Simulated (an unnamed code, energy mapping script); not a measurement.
**FeI2: exchange couplings from total energies**

Aim: the exchange couplings of FeI2 from the energies of a few collinear orders, and the ordering temperature that they give.

Calculated with the unnamed code; PBE with U = 4.5 eV on Fe d, ortho-atomic projectors; plane waves, U on orthogonalised atomic orbitals unless named otherwise, collinear spin, no spin–orbit coupling.

The database entry behind the starting cell has ideal inner coordinates that were not refined, so it need not match the best structure at ambient conditions.

## (1) The structure

The structure is trigonal, space group P-3m1 (No. 164). The conventional cell has a = 4.040 Å, b = 4.040 Å, c = 6.750 Å, α = 90.00°, β = 90.00°, γ = 120.00°. Nearest to Fe lie 6 I at 2.88 Å. I has 3 Fe at 2.88 Å nearest. Farther neighbours and most contacts between anions are not listed.

Structure file:

```cif
data_structure
_symmetry_space_group_name_H-M 'P-3m1'
_symmetry_Int_Tables_number 164
_cell_length_a 4.0400
_cell_length_b 4.0400
_cell_length_c 6.7500
_cell_angle_alpha 90.000
_cell_angle_beta 90.000
_cell_angle_gamma 120.000
_cell_volume 95.41
loop_
_atom_site_label
_atom_site_type_symbol
_atom_site_symmetry_multiplicity
_atom_site_Wyckoff_symbol
_atom_site_fract_x
_atom_site_fract_y
_atom_site_fract_z
_atom_site_occupancy
Fe1 Fe 1 a 0.00000 0.00000 0.00000 1
I1 I 2 d 0.33333 0.66667 0.25000 1
```

The U corrects the self-interaction that lets semilocal functionals spread d and f electrons too far. Its value here is typed, not computed.

## (2) Probe run

One run in the crystal's own cell, under PBE with U = 4.05 eV on Fe d, ortho-atomic projectors, shows which elements keep a moment. Transition or f elements with 0.3 μB or more enter the spin model; moments induced on other atoms do not.

input.yaml

```yaml
crystal:
  lattice:
    - [4.04, 0.0, 0.0]
    - [-2.02, 3.498742631, 0.0]
    - [0.0, 0.0, 6.75]
  atoms:
    - { symbol: Fe, position: [0.0, 0.0, 0.0], spin: 4.0 }
    - { symbol: I, position: [0.333333333, 0.666666667, 0.25] }
    - { symbol: I, position: [0.666666667, 0.333333333, 0.75] }
magnetization:
  spin_polarized: true
kpoints:
  mp_grid: { grid: [7, 7, 4] }
hamiltonian:
  xc: pbe
  hubbard:
    sites: [{ species: Fe, l: d, u_eff: 4.05 }]
    projectors: ortho-atomic
scf:
  occupations: { method: fermi_dirac, width: 0.05 }
output:
  eigenvalues: true
```

The run is started by

```
$ dft run input.yaml --threads 4 --pin off --max-ram 8192MiB --backend cpu --events-out ev --progress --plain --runs-dir out
```

Numbers of over 12 decimals in the logs are rounded to 6 here.

Output:

```text
Engine: dft, aarch64-unknown-linux-gnu
Pseudopotentials: kind: paw
Pseudopotential: Fe, paw, valence charge 16, recommended cutoff 420 eV (normal), Fe.paw
Pseudopotential: I, paw, valence charge 17, recommended cutoff 420 eV (normal), I.paw
Functional definition: PBE
  parameter kappa = 0.804
  parameter beta = 0.066725
  exchange = pbe_x(kappa = kappa, mu = beta*pi^2/3)
  correlation = pbe_c(beta = beta)
Crystal: 3 atoms, lattice volume = 95.411 Å³
Basis set: ecut = 420 eV, 1883 PW (Γ)
Bands: 33, of which v1, the nominal top of the filled ones, is band 25 counted from 1 (24 counted from 0)
Symmetry: 12 space group operations
Space group: P-3m1 (ITA 164), of the structure as read, at distance tolerance 4.6e-5 Å
Magnetic group: BNS 164.85 (UNI 1315), of the structure as read, at distance tolerance 4.6e-5 Å
k-points: 28 of 196
Non-local potential: Fe, projectors of the file, l = 0: 3, l = 1: 2, l = 2: 3, l = 3: 1
Non-local potential: I, projectors of the file, l = 0: 2, l = 1: 2, l = 2: 2, l = 3: 2
PAW form: soft (Blöchl's): semilocal exchange-correlation on the pseudo side does not see the compensation charge
PAW one-centre angular grid: Fe, 590 points (default); XC on 64 Gauss nodes
PAW one-centre angular grid: I, 590 points (default); XC on 64 Gauss nodes
Initial density: superposition of atomic densities (chi_scale 0.1, normalization cell, long waves kept (reshape's long-wave potential 0.11 eV rms))
Starting moments: Σ|m| = 4 μB on 1 of 3 sites
Initial wavefunctions: pseudopotential atomic-orbital guess
Functional: x = pbe(κ = 0.804, μ = 0.219515), c = pbe(β = 0.066725)
SCF iter   1: F=—  HF=-19508.012475 eV  |F-HF|=—  |Δ(HF+E_count)|=         —  Δρ=2.37e-1 (↑3.28e-2 ↓2.37e-1)  dr2=9.30e1  dr2_m=1.07e1  M=0.889 μB ∫|m|=1.144 μB  β_m=0.30  ethr=3.10e-3  ⟨swp⟩=7.6  Hψ=8452  notcnv=0  defer=5
preconditioner: auto → Kerker (q_TF=auto, 2.450 Å⁻¹)  [metal: Δε(μ)=0.028 eV  Ē_g=10.083 eV  σ=0.050 eV  W_gap=0.14  n_scr=22 (ndim 8)  ℏωp=17.8 eV  f_vac=0.065  D(μ)=3.54/eV (n_scr^D=34)]
spin=Collinear: Kerker preconditioning applied to the charge; magnetization (m = ρ↑ − ρ↓) channel mixes plain (no charge-response kernel on spin).
SCF iter   2: F=—  HF=-19506.306189 eV  |F-HF|=—  |Δ(HF+E_count)|=    1.71e0  Δρ=8.49e-2 (↑4.66e-2 ↓8.49e-2)  dr2=9.52e0  dr2_m=6.23e-1  M=4.000 μB ∫|m|=4.032 μB  β_m=1.00  ethr=3.10e-3  ⟨swp⟩=4.1  Hψ=4976  notcnv=0  defer=81
SCF iter   3: F=—  HF=-19504.489968 eV  |F-HF|=—  |Δ(HF+E_count)|=    1.82e0  Δρ=3.25e-2 (↑2.57e-2 ↓3.25e-2)  dr2=2.13e0  dr2_m=1.25e-2  M=4.000 μB ∫|m|=4.048 μB  β_m=1.00  ethr=3.10e-3  ⟨swp⟩=3.2  Hψ=4275  notcnv=0  defer=79
[...]
SCF 2 converged in 9 iterations: F = -19505.583192 eV  dr2 = 9.83e-9
[...]
spin=Collinear: Resta preconditioning applied to the charge; magnetization (m = ρ↑ − ρ↓) channel mixes plain (no charge-response kernel on spin).
[...]
SCF 3 converged in 7 iterations: F = -19505.584569 eV  dr2 = 2.91e-9
[...]
eigensolver tolerance schedule: the retry pair's looser diagonalisation over-reported the residual by 99032.24 of it (diagonalisation noise at an unbounded share of the residual, at the tolerance the schedule requests for it); recorded, not acted on — ethr = c·dr2/N_el stays at c = 1.0e-1
[...]
spin=Collinear: Resta preconditioning applied to the charge; magnetization (m = ρ↑ − ρ↓) channel mixes plain (no charge-response kernel on spin).
[...]
SCF 4 converged in 3 iterations: F = -19505.584569 eV  dr2 = 1.41e-10
Symmetry: 2 space group operations
k-points: 99 of 196
[...]
spin=Collinear: Resta preconditioning applied to the charge; magnetization (m = ρ↑ − ρ↓) channel mixes plain (no charge-response kernel on spin).
[...]
an SCF along what the orbitals of the run's state read of its open shells (or to have them read: on a GPU, or by another smearing), with 10 of the crystal's symmetry operations given up (99 k-points in place of 28), reached no lower state that the run goes on to. This is no proof of a minimum
SCF converged after 3 iterations
Magnetization: 4.0000 μB (27.0000 up, 23.0000 down)
Absolute magnetization: 4.0094 μB (∫|ρ↑−ρ↓|, with the PAW one-centre terms)
Spin contamination: 0.0096 ħ² per cell (⟨S²⟩ above its minimum at these occupations)
Per-site moments (μB) at R_I (Å): [(3.641745, 1.187555), (0.084765, 1.187555), (0.084765, 1.187555)]
Free energy (F): -19505.584569 eV
Harris-Foulkes:  -19505.584569 eV  (|F-HF|=3.64e-11)
Internal energy: -19505.584569 eV  (E = F + TS)
E sigma→0 (E₀):  -19505.584569 eV
Fermi energy:    7.820484 eV
--- Per-component energies (eV) ---
  E_band       = -1132.690948
  E_kinetic    = 715.686600
  E_local      = -7336.319840  (includes V_loc(G=0)·N_el)
  E_nonlocal   = 50.101120
  E_hartree    = 3496.218867
  E_xc         = -369.134748
  E_vxc        = -402.388787  (∫ρ·V_xc dr)
  E_hubbard    = 0.683836  (on-site DFT+U / exact-exchange correction)
  E_vhub       = -11.492576  (the Hubbard potential's part of the band-sum identity)
  E_paw        = -11004.819319  (= ΣΔE_a)
  E_vpaw       = -1140.715566  (= ΣTr[D̂ρ^β])
  E_aug_tail   = 0.000851  (compensation charges beyond the density's cutoff)
  E_ewald      = -5058.001937
  E_smearing   = -0.000000  (= −TS)
  E_closure    = 0.000000  (closes the sum)
  Σ components = -19505.584569   (vs F -19505.584569, Δ=0.00e0)
--- Band table (eV; the first three rows and the last of 120) ---
  k-point 0 ↑: bands = [... 21 lower, 2.8937, 6.5157, 6.5699, 6.6121, 6.8387, 6.8879, 10.1890, 11.4652, ... 4 higher]
  k-point 1 ↑: bands = [... 21 lower, 3.2129, 5.7365, 6.4850, 6.5221, 6.9353, 6.9856, 10.8509, 11.5360, ... 4 higher]
  k-point 2 ↑: bands = [... 21 lower, 3.8515, 4.7558, 6.4267, 6.4632, 7.0055, 7.0572, 11.4749, 11.5665, ... 4 higher]
  k-point 59 ↓: bands = [... 21 lower, 5.6403, 5.6440, 8.8369, 9.1491, 9.4883, 10.3973, 11.0631, 12.1603, ... 4 higher]
Occupation matrices written to <dir>
```

It took 1.8 min on 4 threads of Arm Neoverse V2, shared host; peak memory 1.6 GiB.

Spin moment in the sphere by atom:

| atom | spin moment in the sphere (μB) |
| --- | --- |
| Fe1 | 3.64 |
| I2 | 0.08 |
| I3 | 0.08 |

The run ends ferromagnetic; Fe carries the moments.

## (3) A run to fix the orbital filling

A corrected shell can settle in several orbital fillings. One parallel run, with an occupation width a fifth wider than the orders use, therefore is to supply the occupation matrices. All orders start from them.

input.yaml, as its differences from that of step 2:

```diff
@@ -16,6 +16,6 @@
   hubbard:
-    sites: [{ species: Fe, l: d, u_eff: 4.05 }]
+    sites: [{ species: Fe, l: d, u_eff: 4.5 }]
     projectors: ortho-atomic
 scf:
-  occupations: { method: fermi_dirac, width: 0.05 }
+  occupations: { method: fermi_dirac, width: 0.06 }
 output:
```

Output:

```text
[...]
Crystal: 3 atoms, lattice volume = 95.411 Å³
Basis set: ecut = 420 eV, 1883 PW (Γ)
Bands: 33, of which v1, the nominal top of the filled ones, is band 25 counted from 1 (24 counted from 0)
Symmetry: 12 space group operations
[...]
k-points: 28 of 196
[...]
Starting moments: Σ|m| = 4 μB on 1 of 3 sites
[...]
SCF iter   1: F=—  HF=-19507.406238 eV  |F-HF|=—  |Δ(HF+E_count)|=         —  Δρ=2.30e-1 (↑3.22e-2 ↓2.30e-1)  dr2=8.78e1  dr2_m=9.98e0  M=1.008 μB ∫|m|=1.222 μB  β_m=0.30  ethr=3.10e-3  ⟨swp⟩=7.6  Hψ=8453  notcnv=0  defer=6
[...]
SCF iter   4: F=—  HF=-19504.165203 eV  |F-HF|=—  |Δ(HF+E_count)|=   8.61e-2  Δρ=1.55e-2 (↑8.48e-3 ↓1.55e-2)  dr2=6.41e-1  dr2_m=3.28e-2  M=3.998 μB ∫|m|=4.013 μB  β_m=0.30  ethr=3.10e-3  ⟨swp⟩=3.1  Hψ=4193  notcnv=0  defer=75
[...]
spin-set hold released at iteration 4 (site moments contracting): the magnetisation degrees of freedom join the quasi-Newton model from the next iteration; the mixer history was flushed
SCF iter   5: F=—  HF=-19504.277097 eV  |F-HF|=—  |Δ(HF+E_count)|=   1.12e-1  Δρ=1.06e-2 (↑3.59e-3 ↓1.06e-2)  dr2=1.91e-1  dr2_m=2.12e-2  M=4.000 μB ∫|m|=4.022 μB  β_m=0.49  ethr=1.28e-3  ⟨swp⟩=2.1  Hψ=2957  notcnv=0  defer=95
[...]
SCF iter  19: F=-19504.737675 eV  HF=-19504.737675 eV  |F-HF|=1.18e-8  |Δ(HF+E_count)|=   5.44e-8  Δρ=1.38e-6 (↑1.03e-6 ↓1.38e-6)  dr2=8.46e-9  dr2_m=1.38e-10  M=3.997 μB ∫|m|=4.011 μB  ethr=1.04e-10  ⟨swp⟩=1.6  Hψ=4726  notcnv=0
SCF 1 converged in 19 iterations: F = -19504.737675 eV  dr2 = 8.46e-9
[...]
Symmetry: 4 space group operations
k-points: 60 of 196
[...]
SCF 2 converged in 9 iterations: F = -19505.509193 eV  dr2 = 8.47e-9
[...]
SCF 3 converged in 7 iterations: F = -19505.510459 eV  dr2 = 1.61e-9
[...]
SCF 4 converged in 3 iterations: F = -19505.510459 eV  dr2 = 2.82e-10
Symmetry: 2 space group operations
k-points: 99 of 196
[...]
SCF converged after 3 iterations
Stability not told: the lowest value that the SCF's own minimisation read on its close, 1.3e-1 (residual 3.9e-3), is positive but too near zero to vouch for directions that it does not look along: no lower mode is shown, and none is ruled out
Magnetization: 4.0000 μB (27.0000 up, 23.0000 down)
Absolute magnetization: 4.0092 μB (∫|ρ↑−ρ↓|, with the PAW one-centre terms)
[...]
Per-site moments (μB) at R_I (Å): [(3.661167, 1.187555), (0.077520, 1.187555), (0.077520, 1.187555)]
Free energy (F): -19505.510459 eV
[...]
Internal energy: -19505.510459 eV  (E = F + TS)
E sigma→0 (E₀):  -19505.510459 eV
Entropy (-TS):   -0.000000 eV (-0.000 meV/atom)
Fermi energy:    7.886101 eV
[...]
--- Band table (eV; the first three rows and the last of 120) ---
  k-point 0 ↑: bands = [... 21 lower, 2.8431, 6.5263, 6.5796, 6.6215, 6.8287, 6.8770, 10.1811, 11.4599, ... 4 higher]
  k-point 1 ↑: bands = [... 21 lower, 3.1834, 5.7450, 6.4944, 6.5312, 6.9258, 6.9751, 10.8423, 11.5297, ... 4 higher]
  k-point 2 ↑: bands = [... 21 lower, 3.8289, 4.7670, 6.4370, 6.4730, 6.9952, 7.0460, 11.4635, 11.5592, ... 4 higher]
  k-point 59 ↓: bands = [... 21 lower, 5.6470, 5.6647, 8.9769, 9.2515, 9.6311, 10.5189, 11.0614, 12.1600, ... 4 higher]
Occupation matrices written to <dir>
```

Elapsed: 1.7 min, on 4 threads; peak memory 1.6 GiB.

Numbers from this step:

```yaml
final_state: ferromagnetic
electrons_in_the_corrected_shells: 6.332 e
largest_moment: 3.661 μB
```

## (4) Run 1 (parallel; cell A, 6 atoms)

Each cell gets its own parallel run on the same mesh, so that most of the mesh error cancels in the differences.

input.yaml

```yaml
crystal:
  lattice:
    - [-4.04, 0.0, 0.0]
    - [0.0, 6.997485262, 0.0]
    - [2.02, -3.498742631, -6.75]
  atoms:
    - { symbol: Fe, position: [0.0, 0.0, 0.0], spin: 4.0 }
    - { symbol: Fe, position: [0.5, 0.5, 0.0], spin: 4.0 }
    - { symbol: I, position: [0.875, 0.208333334, 0.75] }
    - { symbol: I, position: [0.375, 0.708333333, 0.75] }
    - { symbol: I, position: [0.125, 0.791666666, 0.25] }
    - { symbol: I, position: [0.625, 0.291666667, 0.25] }
magnetization:
  spin_polarized: true
kpoints:
  mp_grid: { grid: [7, 4, 7] }
hamiltonian:
  xc: pbe
  hubbard:
    sites:
      - { species: Fe, l: d, u_eff: 4.5 }
      - { site: 0, l: d, u_eff: 4.5, starting_ns: [{ spin: up, occupation_matrix: fe1_major }, { spin: down, occupation_matrix: fe1_minor }] }
      - { site: 1, l: d, u_eff: 4.5, starting_ns: [{ spin: up, occupation_matrix: fe1_major }, { spin: down, occupation_matrix: fe1_minor }] }
    projectors: ortho-atomic
    occupation_matrices:
      fe1_major:
        matrix:
          - [0.999, 0.0, 0.0, 0.0, 0.0]
          - [0.0, 0.998, 0.0, 0.0, 0.0]
          - [0.0, 0.0, 0.998, 0.0, 0.0]
          - [0.0, 0.0, 0.0, 0.998, 0.0]
          - [0.0, 0.0, 0.0, 0.0, 0.998]
      fe1_minor:
        matrix:
          - [0.023, -0.007, -0.004, -0.002, -0.004]
          - [-0.007, 0.188, -0.132, 0.181, -0.06]
          - [-0.004, -0.132, 0.341, -0.269, 0.181]
          - [-0.002, 0.181, -0.269, 0.569, -0.304]
          - [-0.004, -0.06, 0.181, -0.304, 0.219]
scf:
  occupations: { method: fermi_dirac, width: 0.05 }
output:
  eigenvalues: true
  write_density: true
  write_potential: true
  elf: true
  volumetric_format: npy
```

Output:

```text
Warning: crystal.symmetry: narrowed to the stabiliser of the occupation matrices — unitary ops 8 → 4; lowered by the specified shells (site 0, l: d), (site 1, l: d); largest admitted image defect 4.4e-16, smallest excluded 6.1e-1 — at a splitting's scale: the group the occupation matrices' own texture admits
[...]
Crystal: 6 atoms, lattice volume = 190.821 Å³
Basis set: ecut = 420 eV, 3759 PW (Γ)
Bands: 65, of which v1, the nominal top of the filled ones, is band 50 counted from 1 (49 counted from 0)
Symmetry: 4 space group operations
k-points: 99 of 196
[...]
Starting moments: Σ|m| = 8 μB on 2 of 6 sites
[...]
SCF iter   1: F=—  HF=-39015.068894 eV  |F-HF|=—  |Δ(HF+E_count)|=         —  Δρ=1.64e-1 (↑2.61e-2 ↓1.64e-1)  dr2=9.75e1  dr2_m=9.27e0  M=4.646 μB ∫|m|=4.651 μB  β_m=0.30  ethr=3.10e-3  ⟨swp⟩=7.4  Hψ=52069  notcnv=0  defer=75
[...]
SCF iter  11: F=-39011.021576 eV  HF=-39011.021576 eV  |F-HF|=1.28e-7  |Δ(HF+E_count)|=   2.19e-6  Δρ=2.78e-6 (↑2.45e-6 ↓2.78e-6)  dr2=9.37e-8  dr2_m=9.60e-10  M=8.000 μB ∫|m|=8.018 μB  ethr=1.00e-10  ⟨swp⟩=11.8  Hψ=68109  notcnv=0
SCF 1 converged in 11 iterations: F = -39011.021576 eV  dr2 = 9.37e-8
[...]
SCF converged after 11 iterations
Magnetization: 8.0000 μB (54.0000 up, 46.0000 down)
Absolute magnetization: 8.0182 μB (∫|ρ↑−ρ↓|, with the PAW one-centre terms)
[...]
Per-site moments (μB) at R_I (Å): [(3.661137, 1.187555), (3.661137, 1.187555), (0.077510, 1.187555), (0.077510, 1.187555), (0.077510, 1.187555), (0.077510, 1.187555)]
Free energy (F): -39011.021576 eV
[...]
Internal energy: -39011.021576 eV  (E = F + TS)
E sigma→0 (E₀):  -39011.021576 eV
Fermi energy:    7.885850 eV
[...]
--- Specified on-site occupations, and those of the state reported ---
  electrons in the specified blocks: 12.6620 specified, 12.6634 found
  site 1 (l=d) ↑: largest change of an orbital's occupation 0.0011; electrons 4.9910 specified, 4.9915 found; spectral distance 0.0014
[...]
site 0 (l=d) ↓: largest change of an orbital's occupation 0.0010; electrons 1.3400 specified, 1.3402 found; spectral distance 0.0009
[...]
--- Band table (eV; the first three rows and the last of 198) ---
  k-point 0 ↑: bands = [... 46 lower, 5.4172, 6.2667, 6.4017, 6.5261, 6.5794, 6.6213, 6.8286, 6.8769, ... 11 higher]
  k-point 1 ↑: bands = [... 46 lower, 5.3551, 6.2298, 6.2906, 6.4804, 6.5415, 6.5792, 6.8710, 6.9196, ... 11 higher]
  k-point 2 ↑: bands = [... 46 lower, 5.2505, 5.5649, 6.2045, 6.4800, 6.5166, 6.6373, 6.9425, 6.9922, ... 11 higher]
  k-point 98 ↓: bands = [... 46 lower, 8.8808, 9.2376, 9.3147, 9.4284, 9.6105, 9.6423, 10.2166, 10.3252, ... 11 higher]
Occupation matrices written to <dir>
```

Wall time 49 s (4 threads); peak memory 2 GiB; 3.2 min of CPU time.

Spin moment in the sphere by atom:

| atom | spin moment in the sphere (μB) |
| --- | --- |
| Fe1 | 3.66 |
| Fe2 | 3.66 |
| I3 | 0.08 |
| I4 | 0.08 |
| I5 | 0.08 |
| I6 | 0.08 |

The run ends ferromagnetic.

Spin density in the ab plane at fractional z = 0.000, with atoms of Fe within 0.2 Å of it.

Ten even steps from '0' (0.0 e/Å³) to '9' (7.7 e/Å³), each cell a mean:
```
63100000000014
11000000000001
00000000000000
00000000000000
00000000000000
00000000000000
00000000000000
00000000000000
00000000000000
00000001000000
00000134200000
00000179410000
00000156310000
00000011000000
00000000000000
00000000000000
00000000000000
00000000000000
00000000000000
00000000000000
00000000000000
10000000000000
42000000000013
94000000000026
```
Columns run along a (4.0 Å), rows up along b (7.0 Å). Atoms in or near the plane, at fractional coordinates: Fe at (0.00, 0.00), Fe at (0.50, 0.50).

ELF in the ab plane at fractional z = 0.000, with atoms of Fe within 0.2 Å of it. It is the smooth field of the valence electrons, not physical close to the nuclei.

Ten even steps from '0' (0.08) to '9' (0.87), each cell a mean:
```
87300000001257
65100111110124
22000122210001
00001122210000
11000122210000
11000011100001
21000011000012
22100000000012
22100011000012
11100244210011
00001377531000
00002599851000
00002589730000
11101245410011
22100012200012
22100000000012
22100000000012
11000011100011
10000122110001
00000122210000
10001122210011
42000111110024
86310000000047
98420000000268
```
Columns run along a (4.0 Å), rows up along b (7.0 Å). Atoms in or near the plane, at fractional coordinates: Fe at (0.00, 0.00), Fe at (0.50, 0.50).

(Part 1 of 3 ends here.)

[Logs and program files are shortened in this print: banners, set-up blocks, solver, clock and traceback lines can be left out without a mark of their own.]

[Logs are printed without paths, hosts, clocks, repeated set-up lines and the standing remarks that a program may print on its own settings, such as how far it seeks lower states.]

[Hosts, paths, dates, database ids (printed as entryN), source tags and the programs' standing remarks are cut or masked in the printed files.]

[Where a cell is said to come from a database of computed structures, the database is the Materials Project.]
